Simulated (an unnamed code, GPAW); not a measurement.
# ScF (model structure) sheet: optical absorption, part 2 of 2

Wanted: the polarisability per area and the absorbance of a ScF (model structure) sheet. The structure is a model built here, which may or may not match a known phase. The cell is first relaxed with the unnamed code.

GPAW 26.7.0; DFT, PBE, plane-wave PAW (GPAW data sets), scalar-relativistic, RPA, optical limit.

So far: Set-up; Relaxation.

## (3) Ground state

The self-consistent density comes first; it also tells whether there is a gap, which decides the occupations and the need for a Drude term.

This step: DFT, PBE, plane-wave PAW (GPAW data sets), scalar-relativistic, ground state (GPAW 26.7.0).

The cell differs from the one that the last finished run ended in (c 33.675 → 21.801 Å).

The input, gs.py:

```python
from ase import Atoms
from ase.dft.bandgap import bandgap
from gpaw import GPAW, PW, FermiDirac

atoms = Atoms(['Sc', 'Sc', 'F', 'F'],
              cell=[[3.304350399997, -0.000000003217, 0.000000000000],
                    [1.652175202784, 2.861651387794, 0.000000000000],
                    [0.000000000000, 0.000000000000, 21.801412000000]],
              scaled_positions=[[0.666666666667, 0.666666666667, 0.441531700400],
                                [0.333333333333, 0.333333333333, 0.558468299600],
                                [0.000000000000, 1.000000000000, 0.391469917700],
                                [1.000000000000, 0.000000000000, 0.608530082300]],
              pbc=[True, True, False])
atoms.calc = GPAW(mode=PW(400), xc='PBE', kpts={'size': (8, 8, 1), 'gamma': True},
                  occupations=FermiDirac(0.05), maxiter=150, txt='gs.txt')
print('energy (eV)', atoms.get_potential_energy())
print('Fermi level (eV)', atoms.calc.get_fermi_level())
print('valence electrons', atoms.calc.get_number_of_electrons())
print('gap (eV)', bandgap(atoms.calc, output=None)[0])
print('direct gap (eV)', bandgap(atoms.calc, direct=True, output=None)[0])
atoms.calc.write('gs.gpw')
```

The run is started by

```
$ OMP_NUM_THREADS=1 python gs.py
```

Numbers of over 12 decimals in the logs are rounded to 6 here.

The program printed:

```text
__  _  _
 | _ |_)|_||  |
 |__||  | ||/\| - 26.7.0

Versions:
  Python: 3.12.14
  ASE:    3.29.0
  Numpy:  2.5.5
  Scipy:  1.18.1
  Libxc:  7.0.0

Input parameters:
  mode=PW(ecut=400.0),
  kpts=MonkhorstPack(size=(8, 8, 1), gamma=True),
  maxiter=150,
  occupations=Occupations(name='fermi-dirac', width=0.05, fixmagmom=False),
  xc=XC(name='PBE')

Diagonalizing LCAO Hamiltonian
Converting LCAO to pw mode

           F
        Sc

            Sc
         F

Atoms  # Å, Bohr magnetons
|   | symbol |        x |         y |         z |    initial magnetic moments |
| 0 |     Sc | 3.304350 |  1.907768 |  9.626015 | ( 0.0000,  0.0000,  0.0000) |
| 1 |     Sc | 1.652175 |  0.953884 | 12.175397 | ( 0.0000,  0.0000,  0.0000) |
| 2 |      F | 1.652175 |  2.861651 |  8.534597 | ( 0.0000,  0.0000,  0.0000) |
| 3 |      F | 3.304350 | -0.000000 | 13.266815 | ( 0.0000,  0.0000,  0.0000) |

Unit cell  # Å
| periodic |        x |         y |         z |   lengths |    angles |
|      yes | 3.304350 | -0.000000 |  0.000000 |  3.304350 | 90.000000 |
|      yes | 1.652175 |  2.861651 |  0.000000 |  3.304350 | 90.000000 |
|       no | 0.000000 |  0.000000 | 21.801412 | 21.801412 | 60.000000 |

Number of symmetries: 12
Symmetry operations  # r_c * U_cc + t_c -> r_c
|    | kind |            matrix            |
|  0 |  C2  |  1, 0, 0,  1,-1, 0,  0, 0,-1 |
|  1 |  E   |  1, 0, 0,  0, 1, 0,  0, 0, 1 |
|  2 |  S6  |  1,-1, 0,  1, 0, 0,  0, 0,-1 |
|  3 |  σ   |  1,-1, 0,  0,-1, 0,  0, 0, 1 |
|  4 |  σ   |  0, 1, 0,  1, 0, 0,  0, 0, 1 |
|  5 |  S6  |  0, 1, 0, -1, 1, 0,  0, 0,-1 |
|  6 |  C3  |  0,-1, 0,  1,-1, 0,  0, 0, 1 |
|  7 |  C2  |  0,-1, 0, -1, 0, 0,  0, 0,-1 |
|  8 |  C2  | -1, 1, 0,  0, 1, 0,  0, 0,-1 |
|  9 |  C3  | -1, 1, 0, -1, 0, 0,  0, 0, 1 |
| 10 |  i   | -1, 0, 0,  0,-1, 0,  0, 0,-1 |
| 11 |  σ   | -1, 0, 0, -1, 1, 0,  0, 0, 1 |

BZ-sampling:
  Number of BZ points: 64
  Number of IBZ points: 10

  Monkhorst-Pack size: [8, 8, 1]
  Monkhorst-Pack shift: [0.0625, 0.0625, 0.0]

K-points  # in reciprocal-cell coordinates
|   |                                coordinates |     weight |
| 0 | (  0.00000000,   0.00000000,   0.00000000) | 0.01562500 |
| 1 | (  0.12500000,   0.12500000,   0.00000000) | 0.09375000 |
| 2 | (  0.25000000,   0.12500000,   0.00000000) | 0.09375000 |
| 3 | (  0.25000000,   0.25000000,   0.00000000) | 0.09375000 |
| 4 | (  0.37500000,  -0.25000000,   0.00000000) | 0.09375000 |
| 5 | (  0.37500000,   0.25000000,   0.00000000) | 0.18750000 |
| 6 | (  0.37500000,   0.37500000,   0.00000000) | 0.09375000 |
| 7 | (  0.50000000,   0.25000000,   0.00000000) | 0.09375000 |
| 8 | (  0.50000000,   0.37500000,   0.00000000) | 0.18750000 |
| 9 | (  0.50000000,   0.50000000,   0.00000000) | 0.04687500 |

Plane wave coefficients: 3815
Cutoff: 400.0 eV

Spin-components: 1 (collinear spins)
Bands:           26
Projectors:      22
Spin-degeneracy: 2
Datatype:        complex128

Parallelization:
  kpt:    1
  domain: 1
  band:   1

Density:
  Valence electrons: 36.0
  Components: 1
  Grid points: [ 16  16 105]
  Charge: 0.0  # |e|

Potential:
  Grid points: [ 16  16 105]

species:
  Sc:
    name:    Scandium
    id:
    Z:       21.0
    valence: 11
    core:    10
    charge:  0.0  # [|e|]
    compensation charges:
      type: gauss
      rc: 0.39  # [Å]
      lmax: 2
    cutoffs:
      filter: 2.14  # [Å]
      core: 1.08  # [Å]
    projectors
    | kind |    occ | energy [eV] | rcut [Å] |
    |   3s |  2.000 |     -55.031 |    1.228 |
    |   4s |  2.000 |      -4.183 |    1.228 |
    |   3p |  6.000 |     -33.625 |    1.281 |
    |   4p |  0.000 |      -1.467 |    1.281 |
    |   3d |  1.000 |      -3.233 |    1.196 |
    |    d |        |      23.979 |    1.196 |

    Using partial waves for Sc as LCAO basis

  F:
    name:    Fluorine
    id:
    Z:       9.0
    valence: 7
    core:    2
    charge:  0.0  # [|e|]
    compensation charges:
      type: gauss
      rc: 0.20  # [Å]
      lmax: 2
    cutoffs:
      filter: 1.14  # [Å]
      core: 0.74  # [Å]
    projectors
    | kind |    occ | energy [eV] | rcut [Å] |
    |   2s |  2.000 |     -29.898 |    0.635 |
    |   2p |  5.000 |     -11.110 |    0.635 |
    |    s |        |      -2.687 |    0.635 |
    |    p |        |      16.102 |    0.635 |
    |    d |        |       0.000 |    0.635 |

    Using partial waves for F as LCAO basis

Reference energy: -47005.927811  # eV

eigensolver:
  PPCG
  Converge bands: occupied
  niter=2

density mixing:
  MSR1-Mixer
  Pratt-step length: 0.05
  Maximum mixing coefficient: 0.75
  Old densities: 10
  SVD Regularization: 0.005
  Good broyden scale: 1.0
  Trust region scale: 1.0
  Backstep threshold: 4.0
  History deletion threshold: 6.0
  Fourier metric: weight=20.0, sigma=0.015

occupation numbers:
  Fermi-Dirac:
    width: 0.0500  # eV

poisson solver:
  ecut: 3200.0  # eV

xc functional:
  name: PBE with 2 nearest neighbor stencil

convergence criteria:
- Maximum [total energy] change in last 3 cyles: 0.0005 eV / valence electron
- Maximum integral of absolute [dens]ity change: 0.0001 electrons / valence electron
- Maximum integral of absolute [eigenst]ate change: 4e-08 eV^2 / valence electron
maximum number of iterations: 150

SCF iterations
|iter     |      energy | eigst |  dens |
|iter:   1||  -21.602099 | +0.48 |       |
|iter:   2||  -21.379710 | -0.92 | -1.13 |
|iter:   3||  -20.530691 | -0.33 | -1.17 |
|iter:   4||  -20.537928 | -1.15 | -1.63 |
|iter:   5||  -20.537018c| -1.80 | -1.89 |
|iter:   6||  -20.538613c| -2.45 | -2.24 |
|iter:   7||  -20.539152c| -3.34 | -2.90 |
|iter:   8||  -20.539061c| -4.35 | -3.34 |
|iter:   9||  -20.539061c| -5.30 | -3.91 |
|iter:  10||  -20.539067c| -6.48 | -4.57c|
|iter:  11||  -20.539069c| -6.96 | -5.18c|
|iter:  12||  -20.539068c| -7.65c| -5.41c|

Converged in 12 steps
Energy contributions relative to reference atoms: (reference = -47005.927811)

Energy contributions:
  Kinetic:           1.040614
  Coulomb:          -0.916884
  Zero:              0.709033
  External:          0.000000
  Xc:              -21.344531
  Entropy:          -0.054602
  Spinorbit:         0.000000
  ----------------------------
  Free energy:     -20.566369
  Extrapolated:    -20.539068

dipole moment: (-19.880409, 0.000001, 0.000007)  # |e|*Ang

Fermi level: -0.425
Eigenvalues  # (at kpt = [0.000, 0.000, 0.000])
| band index |      eig [eV] | occ [0-2] |
|          0 |       -50.368 |     2.000 |
|        ... |               |           |
|         10 |        -7.969 |     2.000 |
|         11 |        -7.872 |     2.000 |
|         12 |        -7.701 |     2.000 |
|         13 |        -7.699 |     2.000 |
|         14 |        -7.679 |     2.000 |
|         15 |        -7.678 |     2.000 |
|         16 |        -3.114 |     2.000 |
|         17 |        -0.460 |     1.341 |
|         18 |         1.149 |     0.000 |
|         19 |         1.149 |     0.000 |
|         20 |         1.443 |     0.000 |
|         21 |         1.527 |     0.000 |
|         22 |         1.748 |     0.000 |
|         23 |         1.748 |     0.000 |
|         24 |         2.044 |     0.000 |
|         25 |         2.044 |     0.000 |

No gap
No difference between direct/indirect transitions
vacuum-level: 2.953  # V

--- standard output ---
energy (eV) -20.539068
Fermi level (eV) -0.424942
valence electrons 36.0
gap (eV) 0.0
direct gap (eV) 0.0
```

Read-outs, printed or worked out from the files:

| Quantity | Value |
| --- | --- |
| energy | -20.54 eV |
| Fermi energy | -0.4249 eV |
| electrons | 36 |

There are states at the Fermi level within the smearing, so the occupations stay smeared and the carriers get a Drude term.

## (4) Bands for the response

The response needs many more empty bands than the density does.

This step: DFT, PBE, plane-wave PAW (GPAW data sets), scalar-relativistic, bands at fixed density (GPAW 26.7.0).

The input, nscf.py:

```python
from ase.dft.bandgap import bandgap
from gpaw import GPAW, FermiDirac

calc = GPAW('gs.gpw').fixed_density(kpts={'size': (30, 30, 1), 'gamma': True}, nbands=64, convergence={'bands': 58},
                                    occupations=FermiDirac(0.05), txt='nscf.txt')
print('gap (eV)', bandgap(calc, output=None)[0])
print('direct gap (eV)', bandgap(calc, direct=True, output=None)[0])
print('top band over the Fermi level (eV)', min(calc.get_eigenvalues(kpt=k)[57] for k in range(len(calc.get_ibz_k_points()))) - calc.get_fermi_level())
calc.write('full.gpw', mode='all')
```

The run is started by

```
$ OMP_NUM_THREADS=1 python nscf.py
```

The program printed:

```text
Diagonalizing LCAO Hamiltonian
Converting LCAO to pw mode
convergence criteria:
- Maximum integral of absolute [eigenst]ate change: 4e-08 eV^2 / valence electron
maximum number of iterations: 150

SCF iterations
|iter     |      energy | eigst |  dens |
|iter:   1||             | +3.14 |       |
|iter:   2||             | +2.47 |       |
|iter:   3||             | +1.78 |       |
|iter:   4||             | +0.71 |       |
|iter:   5||             | -0.15 |       |
|iter:   6||             | -0.95 |       |
|iter:   7||             | -1.65 |       |
|iter:   8||             | -2.28 |       |
|iter:   9||             | -2.88 |       |
|iter:  10||             | -3.40 |       |
|iter:  11||             | -3.95 |       |
|iter:  12||             | -4.44 |       |
|iter:  13||             | -4.98 |       |
|iter:  14||             | -5.45 |       |
|iter:  15||             | -6.02 |       |
|iter:  16||             | -6.50 |       |
|iter:  17||             | -7.04 |       |
|iter:  18||             | -7.53c|       |
SCF steps: 18
  __  _  _
 | _ |_)|_||  |
 |__||  | ||/\| - 26.7.0

Versions:
  Python: 3.12.14
  ASE:    3.29.0
  Numpy:  2.5.5
  Scipy:  1.18.1
  Libxc:  7.0.0

Input parameters:
  mode=PW(ecut=400.0),
  convergence={'bands': 58},
  gpts=array([ 16,  16, 105]),
  kpts=MonkhorstPack(size=(30, 30, 1), gamma=True),
  maxiter=150,
  nbands=64,
  occupations=Occupations(name='fermi-dirac', width=0.05, fixmagmom=False),
  parallel={},
  xc=XC(name='PBE')

--- standard output ---
gap (eV) 0.0
direct gap (eV) 0.0
top band over the Fermi level (eV) 16.578489
```

## (5) Dielectric function, RPA

Local fields let the induced charge screen the field inside the cell, which as a rule lowers ε, most along directions where the density is uneven.

This step: DFT, PBE, plane-wave PAW (GPAW data sets), scalar-relativistic, RPA, optical limit (GPAW 26.7.0).

The input, df.py:

```python
from gpaw.response.df import DielectricFunction

df = DielectricFunction('full.gpw', frequencies={'type': 'nonlinear', 'domega0': 0.03, 'omega2': 8},
                        ecut=80,
                        eta=0.1,
                        nbands=58,
                        truncation='2D',
                        rate=0.1,
                        txt='df.txt')
for direction in ['x', 'z']:
    df.get_polarizability(xc='RPA', direction=direction, filename=f'df_{direction}.csv')
```

The run is started by

```
$ OMP_NUM_THREADS=1 python df.py
```

The program printed:

```text
Using integrator: PointIntegrator
NonLinearFrequencyDescriptor(from 0.000 to 70.925 eV, 507 points)
Nonperiodic BCs:  [False False  True]
Using integrator: PointIntegrator
NonLinearFrequencyDescriptor(from 0.000 to 70.925 eV, 507 points)
Nonperiodic BCs:  [False False  True]
Using integrator: PointIntegrator

Calculating chi0 body with:
    Ground state adapter containing:
    Number of spins: 1
    Number of kpoints: 900
    Number of irreducible kpoints: 91
    Number of completely occupied states: 16
    Number of partially occupied states: 19

    Linear response parametrization:
    q_c: [0.0, 0.0, 0.0]
    Number of frequency points: 507
    Planewave cutoff: 80.0
    Number of bands: 58
    Number of planewaves: 349
    Broadening (eta): 0.1

Integrating chi0 body.

Symmetries of q_c:
    Direct symmetries (Uq -> q): 12
    Indirect symmetries (TUq -> q): 0
In total 12 allowed symmetries.

91 groups of equivalent kpoints. 89.888889% reduction.

Integral kind: spectral function

Calculating chi0 optical extensions with:
    Ground state adapter containing:
    Number of spins: 1
    Number of kpoints: 900
    Number of irreducible kpoints: 91
    Number of completely occupied states: 16
    Number of partially occupied states: 19

    Linear response parametrization:
    Number of frequency points: 507
    Planewave cutoff: 80.0
    Number of bands: 58
    Number of planewaves: 349
    Broadening (eta): 0.1
Integrating chi0 head and wings.

Symmetries of q_c:
    Direct symmetries (Uq -> q): 12
    Indirect symmetries (TUq -> q): 0
In total 12 allowed symmetries.

91 groups of equivalent kpoints. 89.888889% reduction.

Integral kind: spectral function wings

Calculating drude chi0 with:
    Number of frequency points:507
    Plasma frequency decay rate: 0.1 eV

    Ground state adapter containing:
    Number of spins: 1
    Number of kpoints: 900
    Number of irreducible kpoints: 91
    Number of completely occupied states: 16
    Number of partially occupied states: 19

Symmetries of q_c:
    Direct symmetries (Uq -> q): 12
    Indirect symmetries (TUq -> q): 0
In total 12 allowed symmetries.

91 groups of equivalent kpoints. 89.888889% reduction.

Integral kind: intraband
Plasma frequency:
[[1.13+0.j 0.  +0.j 0.  +0.j]
 [0.  +0.j 1.13+0.j 0.  -0.j]
 [0.  +0.j 0.  -0.j 0.02+0.j]]
```

Numbers from this step:

```
strongest absorbance peak : 10.12 eV
peak absorbance           : 9.434 %
```

Some rows of df_x.csv (energy; Re and Im without local fields; Re and Im with them):

```text
0.000000, 237.628893, 0.000000, 236.772095, 0.000000
0.460735, -9.464425, 6.752837, -9.846885, 6.966704
0.943989, 0.155920, 0.934181, -0.201294, 0.883707
1.451455, 2.703625, 1.107753, 2.302178, 0.888254
1.984998, 3.514450, 3.666925, 3.405111, 2.951018
2.546682, 1.656861, 2.650335, 1.643378, 2.502103
3.138794, 0.790202, 3.531648, 0.959621, 3.081467
3.763875, 0.375758, 1.681712, 0.248307, 1.415155
4.424758, 0.662324, 1.621302, 0.734028, 1.551995
5.124608, -0.647715, 2.223204, -0.468127, 2.336918
5.866977, -0.452391, 1.270171, -0.406011, 1.389338
6.655862, -0.041501, 0.569054, -0.127340, 0.632701
7.495775, 0.185722, 1.116733, 0.145267, 1.106927
8.391833, 0.373774, 0.959345, 0.278710, 0.971580
9.349861, 0.111315, 1.097040, 0.042419, 1.055929
10.376517, -0.596869, 1.506334, -0.542103, 1.469444
11.479449, -0.833324, 0.637515, -0.841375, 0.689571
12.667487, -0.486566, 0.336890, -0.520100, 0.357058
13.950874, -0.237478, 0.250562, -0.278793, 0.256725
```

Table of absorbance of the free sheet, E ∥ x by photon energy; read off at these points:

| photon energy (eV) | absorbance of the free sheet, E ∥ x (%) |
| --- | --- |
| 0.50 | 1.69 |
| 1.00 | 0.499 |
| 1.50 | 0.908 |
| 2.00 | 3.78 |
| 2.50 | 3.81 |
| 3.00 | 5.29 |
| 3.34 | 6.30 |
| 3.50 | 5.17 |
| 4.00 | 4.10 |
| 4.50 | 4.45 |
| 4.84 | 8.17 |
| 5.00 | 7.31 |
| 5.50 | 5.24 |
| 6.00 | 4.47 |
| 6.50 | 3.01 |
| 7.00 | 2.87 |
| 7.50 | 5.00 |
| 8.00 | 4.38 |
| 8.50 | 5.21 |
| 9.00 | 6.45 |
| 9.15 | 6.66 |
| 9.50 | 6.23 |
| 10.00 | 9.31 |
| 10.10 | 9.43 |
| 10.50 | 8.18 |
| 11.00 | 8.31 |
| 11.50 | 4.73 |
| 12.00 | 3.17 |
| 12.50 | 3.02 |
| 13.00 | 2.37 |
| 13.50 | 2.09 |
| 14.00 | 2.19 |
| 14.50 | 2.45 |

The Im polarisability per area has structure finer than the step of the table below, so its rows give means over 0.5 eV, whole bins alone (the curve runs from 0.305 to 15.0 eV). Peaks (eV: height): E ∥ x 2.13: 3.82, 3.30: 3.18, 4.84: 2.89, 10.10: 1.62; E ∥ z 6.18: 0.178, 14.40: 0.757.

The Im polarisability per area by photon energy; means over each step:

| photon energy (eV) | E ∥ x (Å) | E ∥ z (Å) |
| --- | --- | --- |
| 1.0 | 0.893 | 0.00263 |
| 1.5 | 0.982 | 0.00293 |
| 2.0 | 2.85 | 0.00728 |
| 2.5 | 2.63 | 0.0290 |
| 3.0 | 2.96 | 0.0138 |
| 3.5 | 2.39 | 0.0167 |
| 4.0 | 1.63 | 0.0209 |
| 4.5 | 1.84 | 0.0497 |
| 5.0 | 2.49 | 0.0408 |
| 5.5 | 1.58 | 0.0742 |
| 6.0 | 1.23 | 0.138 |
| 6.5 | 0.761 | 0.119 |
| 7.0 | 0.702 | 0.122 |
| 7.5 | 1.05 | 0.141 |
| 8.0 | 0.930 | 0.0922 |
| 8.5 | 1.03 | 0.105 |
| 9.0 | 1.21 | 0.126 |
| 9.5 | 1.17 | 0.154 |
| 10.0 | 1.57 | 0.152 |
| 10.5 | 1.33 | 0.164 |
| 11.0 | 1.16 | 0.197 |
| 11.5 | 0.683 | 0.221 |
| 12.0 | 0.443 | 0.297 |
| 12.5 | 0.375 | 0.406 |
| 13.0 | 0.293 | 0.404 |
| 13.5 | 0.247 | 0.361 |
| 14.0 | 0.250 | 0.498 |
| 14.5 | 0.272 | 0.678 |

The Re polarisability per area by photon energy:

| photon energy (eV) | E ∥ x (Å) | E ∥ z (Å) |
| --- | --- | --- |
| 0.5 | -8.22 | 0.354 |
| 1.0 | 0.201 | 0.364 |
| 1.5 | 2.44 | 0.371 |
| 2.0 | 3.34 | 0.382 |
| 2.5 | 1.60 | 0.367 |
| 3.0 | 1.23 | 0.375 |
| 3.5 | -0.496 | 0.390 |
| 4.0 | 0.620 | 0.405 |
| 4.5 | 0.930 | 0.414 |
| 5.0 | -0.139 | 0.419 |
| 5.5 | -0.418 | 0.443 |
| 6.0 | -0.469 | 0.462 |
| 6.5 | -0.307 | 0.389 |
| 7.0 | 0.266 | 0.404 |
| 7.5 | 0.143 | 0.376 |
| 8.0 | 0.219 | 0.382 |
| 8.5 | 0.305 | 0.423 |
| 9.0 | 0.146 | 0.443 |
| 9.5 | 0.241 | 0.443 |
| 10.0 | -0.0743 | 0.431 |
| 10.5 | -0.640 | 0.469 |
| 11.0 | -0.732 | 0.487 |
| 11.5 | -0.834 | 0.522 |
| 12.0 | -0.665 | 0.578 |
| 12.5 | -0.525 | 0.484 |
| 13.0 | -0.459 | 0.424 |
| 13.5 | -0.351 | 0.464 |
| 14.0 | -0.273 | 0.591 |
| 14.5 | -0.199 | 0.304 |

## (6) Results

| Property | Result |
| --- | --- |
| strongest absorbance peak | 10.1 eV |
| peak absorbance | 9.43 % |

In words: At this level (PBE, RPA) the ScF sheet is metallic or nearly so and absorbs 4.2 % of green light at normal incidence. In the base run the highest peak of the absorbance, the carriers’ rise at the lowest energies apart, is 9.4 % of normally incident light, at 10.12 eV (E ∥ x, up to 15 eV). The carriers' damping of 0.1 eV is typed, not computed; it shapes the response at the lowest energies. The sum runs over mesh points, so small or evenly spaced maxima can still be ripples of the mesh. GPAW gives the polarisability directly, with the Coulomb interaction cut off across the sheet. In this version of GPAW the matrix elements of the optical limit are incomplete, which can lower ε − 1 by up to a tenth where first-row anions or d states rule, and shift it by more in d metals. GPAW's carrier term has the form −ωp²/(ω + i·rate)², which damps like twice the rate and fails at low energy, so the curves leave the lowest energies out.

[Machine, clock and banner lines and Python warnings are left out of the logs.]

[Logs are printed without paths, hosts, clocks, repeated set-up lines and the standing remarks that a program may print on its own settings, such as how far it seeks lower states.]

[Hosts, paths, dates, database ids (printed as entryN), source tags and the programs' standing remarks are cut or masked in the printed files.]
